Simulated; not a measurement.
## Bi_Al in AlN (P6_3mc), charge −1

How does the lattice of AlN (P6_3mc) respond to Bi_Al at charge −1, and which states lie at the filling edge? The model is a cell of 72 host atoms with 1 Al taken out and 1 Bi put in.

Calculated with an electronic-structure code; plane-wave PAW DFT, r2SCAN; relaxation and single points of a defect supercell at fixed charge in a uniform background.

## 1. The starting structure

The cell holds 72 atoms: 35 Al, 36 N and 1 Bi. Cell: a = 9.320 Å, b = 9.320 Å, c = 9.957 Å, α = 90.0°, β = 90.0°, γ = 120.0°. It derives from AlN (space group P6_3mc). Nearest the centre at fractional (0.444, 0.556, 0.500): Bi34 at 0.00 Å, N11 at 1.89 Å, N43 at 1.89 Å, N35 at 1.89 Å, N40 at 1.90 Å, Al9 at 3.07 Å, Al13 at 3.07 Å, Al41 at 3.07 Å. The cell carries charge −1.

Structure file:

```xyz
72
Lattice="9.3201 0.0000 0.0000 -4.6600 8.0714 0.0000 0.0000 0.0000 9.9571" Properties=species:S:1:pos:R:3 pbc="T T T"
Al    1.5533    0.8968    2.4853
Al    0.0000    1.7937    4.9746
N     1.5533    0.8968    4.3851
N     0.0000    1.7937    1.8958
Al    1.5533    0.8968    7.4639
Al    0.0000    1.7937    9.9532
N     1.5533    0.8968    9.3637
N     0.0000    1.7937    6.8744
Al    0.0000    3.5873    2.4853
Al   -1.5533    4.4841    4.9746
N     0.0000    3.5873    4.3851
N    -1.5533    4.4841    1.8958
Al    0.0000    3.5873    7.4639
Al   -1.5533    4.4841    9.9532
N     0.0000    3.5873    9.3637
N    -1.5533    4.4841    6.8744
Al   -1.5533    6.2778    2.4853
Al   -3.1067    7.1746    4.9746
N    -1.5533    6.2778    4.3851
N    -3.1067    7.1746    1.8958
Al   -1.5533    6.2778    7.4639
Al   -3.1067    7.1746    9.9532
N    -1.5533    6.2778    9.3637
N    -3.1067    7.1746    6.8744
Al    4.6600    0.8968    2.4853
Al    3.1067    1.7937    4.9746
N     4.6600    0.8968    4.3851
N     3.1067    1.7937    1.8958
Al    4.6600    0.8968    7.4639
Al    3.1067    1.7937    9.9532
N     4.6600    0.8968    9.3637
N     3.1067    1.7937    6.8744
Al    3.1067    3.5873    2.4853
Bi    1.5533    4.4841    4.9746
N     3.1067    3.5873    4.3851
N     1.5533    4.4841    1.8958
Al    3.1067    3.5873    7.4639
Al    1.5533    4.4841    9.9532
N     3.1067    3.5873    9.3637
N     1.5533    4.4841    6.8744
Al    1.5533    6.2778    2.4853
Al    0.0000    7.1746    4.9746
N     1.5533    6.2778    4.3851
N     0.0000    7.1746    1.8958
Al    1.5533    6.2778    7.4639
Al    0.0000    7.1746    9.9532
N     1.5533    6.2778    9.3637
N     0.0000    7.1746    6.8744
Al    7.7667    0.8968    2.4853
Al    6.2134    1.7937    4.9746
N     7.7667    0.8968    4.3851
N     6.2134    1.7937    1.8958
Al    7.7667    0.8968    7.4639
Al    6.2134    1.7937    9.9532
N     7.7667    0.8968    9.3637
N     6.2134    1.7937    6.8744
Al    6.2134    3.5873    2.4853
Al    4.6600    4.4841    4.9746
N     6.2134    3.5873    4.3851
N     4.6600    4.4841    1.8958
Al    6.2134    3.5873    7.4639
Al    4.6600    4.4841    9.9532
N     6.2134    3.5873    9.3637
N     4.6600    4.4841    6.8744
Al    4.6600    6.2778    2.4853
Al    3.1067    7.1746    4.9746
N     4.6600    6.2778    4.3851
N     3.1067    7.1746    1.8958
Al    4.6600    6.2778    7.4639
Al    3.1067    7.1746    9.9532
N     4.6600    6.2778    9.3637
N     3.1067    7.1746    6.8744
```

Screening for the image-charge correction: ε∞ = (4.48, 4.48, 4.71), ε0 = (8.13, 8.13, 9.66), from a response run on this crystal (DFPT, PBEsol) at that run's own cell.

The cell's shortest repeat is 9.3 Å.

Spin is on, and the cell's moment is fixed at 1 μB.

## 2. Relaxation, r2SCAN

Random displacements of about 0.05 Å break the site symmetry at the start, so that the relaxation can reach a distorted minimum if there is one. Forces are taken at one point at (¼, ¼, ¼). The cell holds 1 electron more than the neutral one, with a uniform background that keeps it neutral on the whole. The electron count is odd, so at least one spin is unpaired; this run locks the moment at 1 μB.

qm1_M1.relax/input.yaml

```yaml
crystal:
  lattice:
    - [3.10669606, 3.0e-08, 0.0]
    - [-1.55334806, 2.6904777, 0.0]
    - [0.0, 0.0, 4.97856035]
  atoms:
    - { symbol: Al, position: [0.66666667, 0.33333333, 0.49920451] }
    - { symbol: Al, position: [0.33333333, 0.66666667, 0.99920451] }
    - { symbol: "N", position: [0.66666667, 0.33333333, 0.88079549] }
    - { symbol: "N", position: [0.33333333, 0.66666667, 0.38079549] }
  supercell: [3, 3, 2]
  defects: [{ substitution: { at: 33, symbol: Bi } }]
total_charge: -1
basis:
  ecutwfc: 500
  xc_grid: 2
hamiltonian:
  xc: r2scan
kpoints:
  mp_grid: { grid: [1, 1, 1], shift: [0.25, 0.25, 0.25] }
magnetization:
  spin_polarized: true
  initial_magnetization: 1
  spin_locking: { lock_magnetization: hard }
scf:
  occupations: { method: fixed }
  max_iter: 100
output:
  forces: true
  charged_corrections: { epsilon: [4.48, 4.48, 4.71], static_epsilon: [8.13, 8.13, 9.66] }
relax:
  f_tol: 0.02
  max_steps: 80
  random_displacement: { amplitude: 0.05, seed: 1998 }
checkpoint:
  write: "../qm1_M1.relax.run"
  compress: false
  write_wavefunctions: true
  write_every: 100000
```

Launch:

```
dft run input.yaml --threads 4 --pin off --max-ram 7536MiB --backend cpu --events-out ev --progress --plain --runs-dir out
```

Numbers of over 12 decimals in the logs are rounded to 6 here.

Output:

```text
[... repeated set-up lines and file paths are left out, and long positions are rounded to six places ...]
Warning: This run holds its total moment fixed (magnetization.spin_locking.lock_magnetization: hard) and mixes its density by anderson or broyden (scf.mixing.algorithm, typed or taken by auto). [...]
Engine: dft, aarch64-unknown-linux-gnu
Pseudopotentials: kind: paw
Pseudopotential: Al, paw, valence charge 3, recommended cutoff 500 eV (meta_gga), Al.paw
Pseudopotential: N, paw, valence charge 5, recommended cutoff 500 eV (meta_gga), N.paw
Pseudopotential: Bi, paw, valence charge 15, recommended cutoff 500 eV (meta_gga), Bi.paw
Functional definition: r2SCAN
  parameter k0 = 0.174
  parameter k1 = 0.065
  parameter a1 = 4.9479
  exchange = r2scan_x(k0 = k0, k1 = k1, a1 = a1)
  correlation = r2scan_c
Crystal: 72 atoms, lattice volume = 749.039 Å³
Basis set: ecut = 500 eV, 18913 PW (Γ), exchange–correlation on 144×144×150 points (8 copies of the dense FFT grid, shifted against one another)
Bands: 223, of which v1, the nominal top of the filled ones, is band 151 counted from 1 (150 counted from 0)
Symmetry: 1 space group operations
k-points: 1
Non-local potential: Al, projectors of the file, l = 0: 2, l = 1: 2, l = 2: 1
Non-local potential: N, projectors of the file, l = 0: 2, l = 1: 2, l = 2: 1
Non-local potential: Bi, projectors of the file, l = 0: 2, l = 1: 2, l = 2: 2, l = 3: 2
PAW form: soft (Blöchl's): semilocal exchange-correlation on the pseudo side does not see the compensation charge
PAW frozen core: Al, regenerated for the run's functional (the file was generated under x = pbe(κ = 0.804, μ = 0.219515), c = pbe(β = 0.066725))
PAW frozen core: N, regenerated for the run's functional (the file was generated under x = pbe(κ = 0.804, μ = 0.219515), c = pbe(β = 0.066725))
PAW frozen core: Bi, regenerated for the run's functional (the file was generated under x = pbe(κ = 0.804, μ = 0.219515), c = pbe(β = 0.066725))
PAW one-centre angular grid: Al, 302 points (default); XC on 160 Gauss nodes
PAW one-centre angular grid: N, 302 points (default); XC on 160 Gauss nodes
PAW one-centre angular grid: Bi, 590 points (default); XC on 160 Gauss nodes
Initial density: superposition of atomic densities (chi_scale 0.1, normalization cell, long waves kept (reshape's long-wave potential 0.04 eV rms))
Starting moments: Σ|m| = 1 μB on 72 of 72 sites
Initial wavefunctions: pseudopotential atomic-orbital guess
Functional: x = r2scan, c = r2scan; τ floored in thin density (d = 2e-4 eV/Å³)
SCF iter   1: F=—  HF=-45302.300297 eV  |F-HF|=—  |Δ(HF+E_count)|=         —  Δρ=6.67e-2 (↑6.67e-2 ↓6.67e-2)  dr2=1.64e2  dr2_τ=5.20e0  dr2_m=6.39e-3  M=1.000 μB ∫|m|=1.002 μB  β_m=1.20  ethr=3.10e-3  ⟨swp⟩=4.0  Hψ=1512  notcnv=0  defer=136
preconditioner: auto → Resta (q_TF=auto, 2.344 Å⁻¹)  ε∞=3.3  [insulator: Δε(μ)=0.456 eV  Ē_g=15.156 eV  n_scr=162 (ndim 8)  ℏωp=23.1 eV  f_vac=0.000  ε∞_Penn≈3.3]
spin=Collinear: Resta preconditioning applied to the charge; magnetization (m = ρ↑ − ρ↓) channel mixes plain (no charge-response kernel on spin).
SCF iter   2: F=—  HF=-45270.316966 eV  |F-HF|=—  |Δ(HF+E_count)|=    3.20e1  Δρ=3.45e-2 (↑3.43e-2 ↓3.45e-2)  dr2=4.40e1  dr2_τ=4.13e-1  dr2_m=2.64e-3  M=1.000 μB ∫|m|=1.064 μB  β_m=1.20  ethr=3.10e-3  ⟨swp⟩=3.0  Hψ=781  notcnv=0  defer=134  κ⁻¹=1.0e0(r=1)
SCF iter   3: F=—  HF=-45265.914913 eV  |F-HF|=—  |Δ(HF+E_count)|=    4.40e0  Δρ=1.75e-2 (↑1.75e-2 ↓1.73e-2)  dr2=5.57e0  dr2_τ=6.19e-2  dr2_m=3.85e-3  M=1.000 μB ∫|m|=1.099 μB  β_m=1.20  ethr=3.10e-3  ⟨swp⟩=2.5  Hψ=770  notcnv=0  defer=135  κ⁻¹=6.5e-2(r=2)
SCF iter   4: F=—  HF=-45266.573135 eV  |F-HF|=—  |Δ(HF+E_count)|=   6.58e-1  Δρ=1.18e-2 (↑1.18e-2 ↓1.17e-2)  dr2=2.06e0  dr2_τ=3.13e-2  dr2_m=1.02e-3  M=1.000 μB ∫|m|=1.125 μB  β_m=1.20  ethr=1.85e-3  ⟨swp⟩=2.0  Hψ=323  notcnv=0  defer=140  κ⁻¹=5.9e-3(r=3)
SCF iter   5: F=—  HF=-45266.772728 eV  |F-HF|=—  |Δ(HF+E_count)|=   2.00e-1  Δρ=1.72e-3 (↑1.50e-3 ↓1.72e-3)  dr2=6.21e-2  dr2_τ=1.18e-3  dr2_m=1.74e-3  M=1.000 μB ∫|m|=1.202 μB  β_m=1.20  ethr=6.85e-4  ⟨swp⟩=4.0  Hψ=584  notcnv=0  defer=140  κ⁻¹=2.5e-4(r=4)
SCF iter   6: F=—  HF=-45266.795021 eV  |F-HF|=—  |Δ(HF+E_count)|=   2.23e-2  Δρ=8.88e-4 (↑8.88e-4 ↓8.84e-4)  dr2=1.78e-2  dr2_τ=2.03e-4  dr2_m=2.53e-4  M=1.000 μB ∫|m|=1.120 μB  β_m=1.20  ethr=2.06e-5  ⟨swp⟩=3.0  Hψ=687  notcnv=0  defer=141  κ⁻¹=9.9e-5(r=5)
SCF iter   7: F=—  HF=-45266.797467 eV  |F-HF|=—  |Δ(HF+E_count)|=   2.45e-3  Δρ=4.88e-4 (↑4.81e-4 ↓4.88e-4)  dr2=4.87e-3  dr2_τ=5.76e-5  dr2_m=4.58e-5  M=1.000 μB ∫|m|=1.118 μB  β_m=1.20  ethr=5.93e-6  ⟨swp⟩=3.0  Hψ=541  notcnv=0  defer=141  κ⁻¹=3.4e-5(r=6)
SCF iter   8: F=—  HF=-45266.798049 eV  |F-HF|=—  |Δ(HF+E_count)|=   5.83e-4  Δρ=1.91e-4 (↑1.89e-4 ↓1.91e-4)  dr2=9.06e-4  dr2_τ=9.16e-6  dr2_m=1.58e-5  M=1.000 μB ∫|m|=1.123 μB  β_m=1.20  ethr=1.62e-6  ⟨swp⟩=2.0  Hψ=677  notcnv=0  defer=141  κ⁻¹=7.2e-6(r=7)
SCF iter   9: F=—  HF=-45266.798292 eV  |F-HF|=—  |Δ(HF+E_count)|=   2.43e-4  Δρ=8.64e-5 (↑8.62e-5 ↓8.64e-5)  dr2=2.40e-4  dr2_τ=1.63e-6  dr2_m=2.17e-6  M=1.000 μB ∫|m|=1.122 μB  β_m=1.20  ethr=3.01e-7  ⟨swp⟩=2.0  Hψ=612  notcnv=0  defer=141  κ⁻¹=1.5e-6(r=8)
SCF iter  10: F=—  HF=-45266.798331 eV  |F-HF|=—  |Δ(HF+E_count)|=   3.90e-5  Δρ=3.93e-5 (↑3.93e-5 ↓3.85e-5)  dr2=3.98e-5  dr2_τ=3.51e-7  dr2_m=1.54e-6  M=1.000 μB ∫|m|=1.121 μB  β_m=1.20  ethr=7.99e-8  ⟨swp⟩=2.5  Hψ=609  notcnv=0  defer=141  κ⁻¹=1.2e-6(r=8)
SCF iter  11: F=—  HF=-45266.798341 eV  |F-HF|=—  |Δ(HF+E_count)|=   9.99e-6  Δρ=1.91e-5 (↑1.91e-5 ↓1.86e-5)  dr2=8.26e-6  dr2_τ=1.05e-7  dr2_m=3.67e-7  M=1.000 μB ∫|m|=1.121 μB  β_m=1.20  ethr=3.32e-9  ⟨swp⟩=5.0  Hψ=1314  notcnv=0  κ⁻¹=2.8e-6(r=8)
SCF iter  12: F=—  HF=-45266.798343 eV  |F-HF|=—  |Δ(HF+E_count)|=   1.45e-6  Δρ=1.43e-5 (↑1.43e-5 ↓1.30e-5)  dr2=4.18e-6  dr2_τ=6.02e-8  dr2_m=7.82e-8  M=1.000 μB ∫|m|=1.122 μB  β_m=1.20  ethr=2.74e-9  ⟨swp⟩=4.0  Hψ=1051  notcnv=0  κ⁻¹=5.6e-7(r=8)
SCF iter  13: F=-45266.798342 eV  HF=-45266.798343 eV  |F-HF|=6.69e-7  |Δ(HF+E_count)|=   1.88e-7  Δρ=9.00e-6 (↑9.00e-6 ↓8.62e-6)  dr2=1.54e-6  dr2_τ=2.55e-8  dr2_m=2.37e-8  M=1.000 μB ∫|m|=1.122 μB  ethr=1.39e-9  ⟨swp⟩=4.0  Hψ=1050  notcnv=0
SCF 1 converged in 13 iterations: F = -45266.798342 eV  dr2 = 1.54e-6
  greatest PAW one-centre occupation: 0.989 electrons in one spin orbital (limit 2), on the Bi atom at site 33 (counted from 0), in its partial waves of l = 2
[...]
SCF iter   5: F=—  HF=-45277.744627 eV  |F-HF|=—  |Δ(HF+E_count)|=   2.28e-5  Δρ=2.69e-5 (↑2.60e-5 ↓2.69e-5)  dr2=1.35e-5  dr2_τ=1.71e-7  dr2_m=2.21e-7  M=1.000 μB ∫|m|=1.135 μB  β_m=1.20  ethr=4.72e-8  ⟨swp⟩=2.0  Hψ=620  notcnv=0  defer=130  κ⁻¹=7.0e-4(r=4)
SCF iter   6: F=—  HF=-45277.744044 eV  |F-HF|=—  |Δ(HF+E_count)|=   5.83e-4  Δρ=1.60e-5 (↑1.60e-5 ↓1.57e-5)  dr2=4.59e-6  dr2_τ=3.95e-8  dr2_m=6.68e-8  M=1.000 μB ∫|m|=1.135 μB  β_m=1.20  ethr=4.49e-9  ⟨swp⟩=2.0  Hψ=617  notcnv=0  defer=130  κ⁻¹=2.2e-4(r=5)
SCF iter   7: F=—  HF=-45277.744046 eV  |F-HF|=—  |Δ(HF+E_count)|=   2.53e-6  Δρ=6.47e-6 (↑6.47e-6 ↓6.10e-6)  dr2=7.89e-7  dr2_τ=9.57e-9  dr2_m=1.32e-8  M=1.000 μB ∫|m|=1.135 μB  β_m=1.20  ethr=1.52e-9  ⟨swp⟩=2.0  Hψ=617  notcnv=0  defer=130  κ⁻¹=6.0e-5(r=6)
SCF iter   8: F=—  HF=-45277.744047 eV  |F-HF|=—  |Δ(HF+E_count)|=   4.96e-7  Δρ=2.82e-6 (↑2.82e-6 ↓2.82e-6)  dr2=1.56e-7  dr2_τ=1.63e-9  dr2_m=1.13e-9  M=1.000 μB ∫|m|=1.135 μB  β_m=1.20  ethr=2.62e-10  ⟨swp⟩=2.0  Hψ=617  notcnv=0  defer=130  κ⁻¹=9.5e-6(r=7)
SCF iter   9: F=—  HF=-45277.744047 eV  |F-HF|=—  |Δ(HF+E_count)|=   6.53e-8  Δρ=1.50e-6 (↑1.50e-6 ↓1.41e-6)  dr2=3.52e-8  dr2_τ=4.08e-10  dr2_m=4.67e-10  M=1.000 μB ∫|m|=1.135 μB  β_m=1.20  ethr=3.32e-11  ⟨swp⟩=4.0  Hψ=1275  notcnv=0  κ⁻¹=1.8e-6(r=8)
SCF iter  10: F=-45277.744047 eV  HF=-45277.744047 eV  |F-HF|=1.81e-9  |Δ(HF+E_count)|=   2.36e-8  Δρ=6.05e-7 (↑6.05e-7 ↓6.05e-7)  dr2=6.57e-9  dr2_τ=7.61e-11  dr2_m=5.51e-11  M=1.000 μB ∫|m|=1.135 μB  ethr=1.17e-11  ⟨swp⟩=3.5  Hψ=1058  notcnv=0
SCF 12 converged in 10 iterations: F = -45277.744047 eV  dr2 = 6.57e-9
relax step  12: F+E_penalty+E_count = -45277.74404704 eV  Δ(F+E_penalty+E_count) = -3.282e-4 eV  max|allowed force component| = 1.193e-2 eV/Å  Δτ_max = 0.0094 Å  (10 SCF iters, accepted)
NSCF: frozen V_eff on 1 k-points
the band table was solved once a step of the walk had ended and its energy, with any forces and stress, was formed, with the checks that follow a solve (2423 applications of the Hamiltonian). They found nothing against the state; [...]
iter 1 solved again at ethr=2.20e-12 eV; its pass at ethr=3.10e-3 eV (dr2=6.61e-9 eV) is discarded
SCF iter   1: F=—  HF=-45277.744047 eV  |F-HF|=—  |Δ(HF+E_count)|=         —  Δρ=6.06e-7 (↑6.06e-7 ↓6.06e-7)  dr2=6.58e-9  dr2_τ=7.61e-11  dr2_m=5.51e-11  M=1.000 μB ∫|m|=1.135 μB  β_m=1.20  ethr=2.20e-12  ⟨swp⟩=2.0  Hψ=1460  notcnv=0
SCF iter   2: F=-45277.744047 eV  HF=-45277.744047 eV  |F-HF|=1.46e-9  |Δ(HF+E_count)|=   1.05e-9  Δρ=4.46e-7 (↑4.46e-7 ↓4.38e-7)  dr2=3.73e-9  dr2_τ=3.25e-11  dr2_m=4.78e-12  M=1.000 μB ∫|m|=1.135 μB  ethr=2.19e-12  ⟨swp⟩=2.0  Hψ=755  notcnv=0
SCF 13 converged in 2 iterations: F = -45277.744047 eV  dr2 = 3.73e-9
NSCF: frozen V_eff on 1 k-points
the band table was solved once a step of the walk had ended and its energy, with any forces and stress, was formed, with the checks that follow a solve (1617 applications of the Hamiltonian). They found nothing against the state; [...]
SCF converged after 2 iterations
Stability not checked: this state was not tested for a lower state beside it, because the mixer in use, unlike msr1, does not test its closes by its own steps (another_mixer; see scf.mixing.algorithm and scf.lower_state_search)
Magnetization: 1.0000 μB (151.0000 up, 150.0000 down)
Absolute magnetization: 1.1461 μB (∫|ρ↑−ρ↓|, with the PAW one-centre terms)
Spin contamination: 0.0058 ħ² per cell (⟨S²⟩ above its minimum at these occupations)
Per-site moments (μB) at R_I (Å): [(0.00020073, 0.772405), (0.00232082, 0.773489), (0.012845, 0.773808), [... 69 left out ...]
Free energy (F): -45277.744047 eV
Harris-Foulkes:  -45277.744047 eV  (|F-HF|=1.46e-9)
Internal energy: -45277.744047 eV  (E = F + TS)
E sigma→0 (E₀):  -45277.744047 eV
Fermi energy:    10.822207 (↑ 10.822207, ↓ 9.170806) eV
--- Per-component energies (eV) ---
  E_band       = 390.644632
  E_kinetic    = 6098.590130
  E_local      = -9715.832223  (includes V_loc(G=0)·N_el)
  E_nonlocal   = 2518.100513
  E_hartree    = 3416.478859
  E_xc         = -3681.977825
  E_vxc        = -4441.829903  (∫ρ·V_xc dr)
  E_paw        = -31907.451065  (= ΣΔE_a)
  E_vpaw       = -1142.257259  (= ΣTr[D̂ρ^β])
  E_aug_tail   = 0.000412  (compensation charges beyond the density's cutoff)
  E_vtau       = 240.915258  (kinetic-family band-sum trace: ∫τ·v_τ [+ j·A + Jᵃ·Aᵃ] dr)
  E_ewald      = -12003.360287
  E_core_change = -2.292560  (= ΣΔE_core)
  E_smearing   = -0.000000  (= −TS)
  E_closure    = 0.000000  (closes the sum)
  E_deformation_potential = -17.595405  (in the stress; not in F)
  Σ components = -45277.744047   (vs F -45277.744047, Δ=0.00e0)
--- Forces (eV/Å), atoms counted from 1 ---
  atom   1  Al    -0.00002228    -0.00171852     0.00260307
  atom   2  Al    -0.00069835    -0.00467368     0.00376655
  [... 6 atoms left out ...]
  atom   9  Al    -0.00310651     0.00195664    -0.00311990
  [... 1 atom left out ...]
  atom  11  N     -0.00133608     0.00243551    -0.00074626
  [... 1 atom left out ...]
  atom  13  Al     0.00039031     0.00348186    -0.00172591
  [... 19 atoms left out ...]
  atom  33  Al     0.00192125     0.00210630    -0.00389110
  atom  34  Bi    -0.00048032     0.00700852     0.01273746
  atom  35  N      0.00090067     0.00154036    -0.00014646
  [... 4 atoms left out ...]
  atom  40  N     -0.00271797     0.00327581    -0.00621127
  atom  41  Al    -0.00010764     0.00090876     0.00487306
  [... 1 atom left out ...]
  atom  43  N      0.00487727     0.00647034     0.00164730
  [... 1 atom left out ...]
  atom  45  Al    -0.00289618    -0.00205389    -0.00311536
  [... 27 atoms left out ...]
  max |Σ_I F_I| component: 5.84e-2 eV/Å
--- Charged-cell corrections in eV (Makov–Payne, q = -1.000 e, ε = [8.130, 8.130, 9.660]) ---
  F (periodic)     = -45277.744047  (uncorrected; the corrections below are reported, never added to it)
  E_corr1          = +0.263119  (monopole, q²α_M/2ε̄L, of the cell on which ε is isotropic)
  F Makov-Payne    = -45277.480928  (F + E_corr1; no measured alignment; for a localised charge, not one spread in a band: unchecked)
  no potential alignment in this run, which stands beside a crystal: run the host's input off dft write-host-input, and read the two finished runs by dft place-levels (neither reads a slab, a wire or a sheet, whose cell leaves a vacuum)
--- Band table (eV) ---
  k-point 0 ↑: bands = ["-14.1897", "-14.1374", "-14.0313", "-14.0120", [... 215 left out ...] "18.4406", "18.4825", "18.6402", "18.7544"]
  k-point 0 ↓: bands = ["-14.1814", "-14.1264", "-13.9659", "-13.9415", [... 215 left out ...] "18.4612", "18.5178", "18.6660", "18.7869"]
--- Relaxed structure (12 steps of the walk, 11 accepted, 0 SCFs on fresh bases) ---
  F+E_penalty+E_count = -45277.74404704 eV   max|allowed force component| = 1.193e-2 eV/Å
  atoms:
    - { symbol: Al, position: [0.222301, 0.109783, 0.248980] }
    - { symbol: Al, position: [0.114371, 0.224893, 0.498975] }
    [... 6 atoms left out ...]
    - { symbol: Al, position: [0.221148, 0.444442, 0.235455] }
    [... 1 atom left out ...]
    - { symbol: N, position: [0.192533, 0.433559, 0.419899] }
    [... 1 atom left out ...]
    - { symbol: Al, position: [0.215021, 0.437343, 0.763824] }
    [... 19 atoms left out ...]
    - { symbol: Al, position: [0.558225, 0.443492, 0.234969] }
    - { symbol: Bi, position: [0.440354, 0.538499, 0.520541] }
    - { symbol: N, position: [0.575498, 0.430245, 0.419655] }
    [... 4 atoms left out ...]
    - { symbol: N, position: [0.444469, 0.552429, 0.766274] }
    - { symbol: Al, position: [0.557282, 0.780318, 0.237513] }
    [... 1 atom left out ...]
    - { symbol: N, position: [0.572161, 0.812397, 0.419162] }
    [... 1 atom left out ...]
    - { symbol: Al, position: [0.558737, 0.781276, 0.761075] }
    [... 27 atoms left out ...]
```

Wall time 6.5 min (4 threads of Arm Neoverse V1, shared host); peak memory 2.8 GiB.

Relaxation path:

```
step  energy less that of the first step (eV)  largest force component (eV/Å)
   1                                   0.0000                         12.4647
   2                                  -6.7305                          6.0973
   3                                  -9.2789                          4.5350
   4                                 -10.6288                          0.7230
   5                                 -10.7581                          1.1783
   6                                 -10.9009                          0.5108
   7                                 -10.9240                          0.3080
   8                                 -10.9398                          0.1051
   9                                 -10.9448                          0.0571
  10                                 -10.9454                          0.0462
  11                                 -10.9422                          0.1693
  12                                 -10.9457                          0.0119
```

Relaxation step 11 was tried and not accepted.

The atoms that moved most (Å, from the sites as typed, ahead of the random displacement, the mean shift of all atoms taken out):

```
atom      dx      dy      dz  length
 N40   0.006  -0.018   0.758   0.758
 N43  -0.015   0.287  -0.209   0.355
 N35   0.243  -0.107  -0.204   0.335
 N11  -0.235  -0.080  -0.202   0.320
Bi34   0.033  -0.130   0.211   0.250
Al38   0.000   0.002  -0.196   0.196
Al37   0.053  -0.049   0.156   0.172
 N39   0.093  -0.054   0.123   0.163
```

The largest force component ends at 0.0119 eV/Å, within the tolerance of 0.02 eV/Å. The energy fell by 10.95 eV, counted from the randomly displaced start.

Neighbours of Bi34 at the end:

```
atom  distance (Å)
 N35         2.210
 N11         2.244
 N43         2.431
 N40         2.450
Al26         2.974
 Al2         2.990
Al37         3.011
Al13         3.031
```

[end of part 1 of 2]

[Logs are printed without paths, hosts, clocks, repeated set-up lines and the standing remarks that a program may print on its own settings, such as how far it seeks lower states.]

[Hosts, paths, dates, database ids (printed as entryN), source tags and the programs' standing remarks are cut or masked in the printed files.]

[A defect's name tells the site on which it was built; relaxed atoms can leave that site.]

[For some hosts the program warned that the k-mesh of the response run may be too coarse for force constants and the static dielectric constant; such warnings are not shown here.]
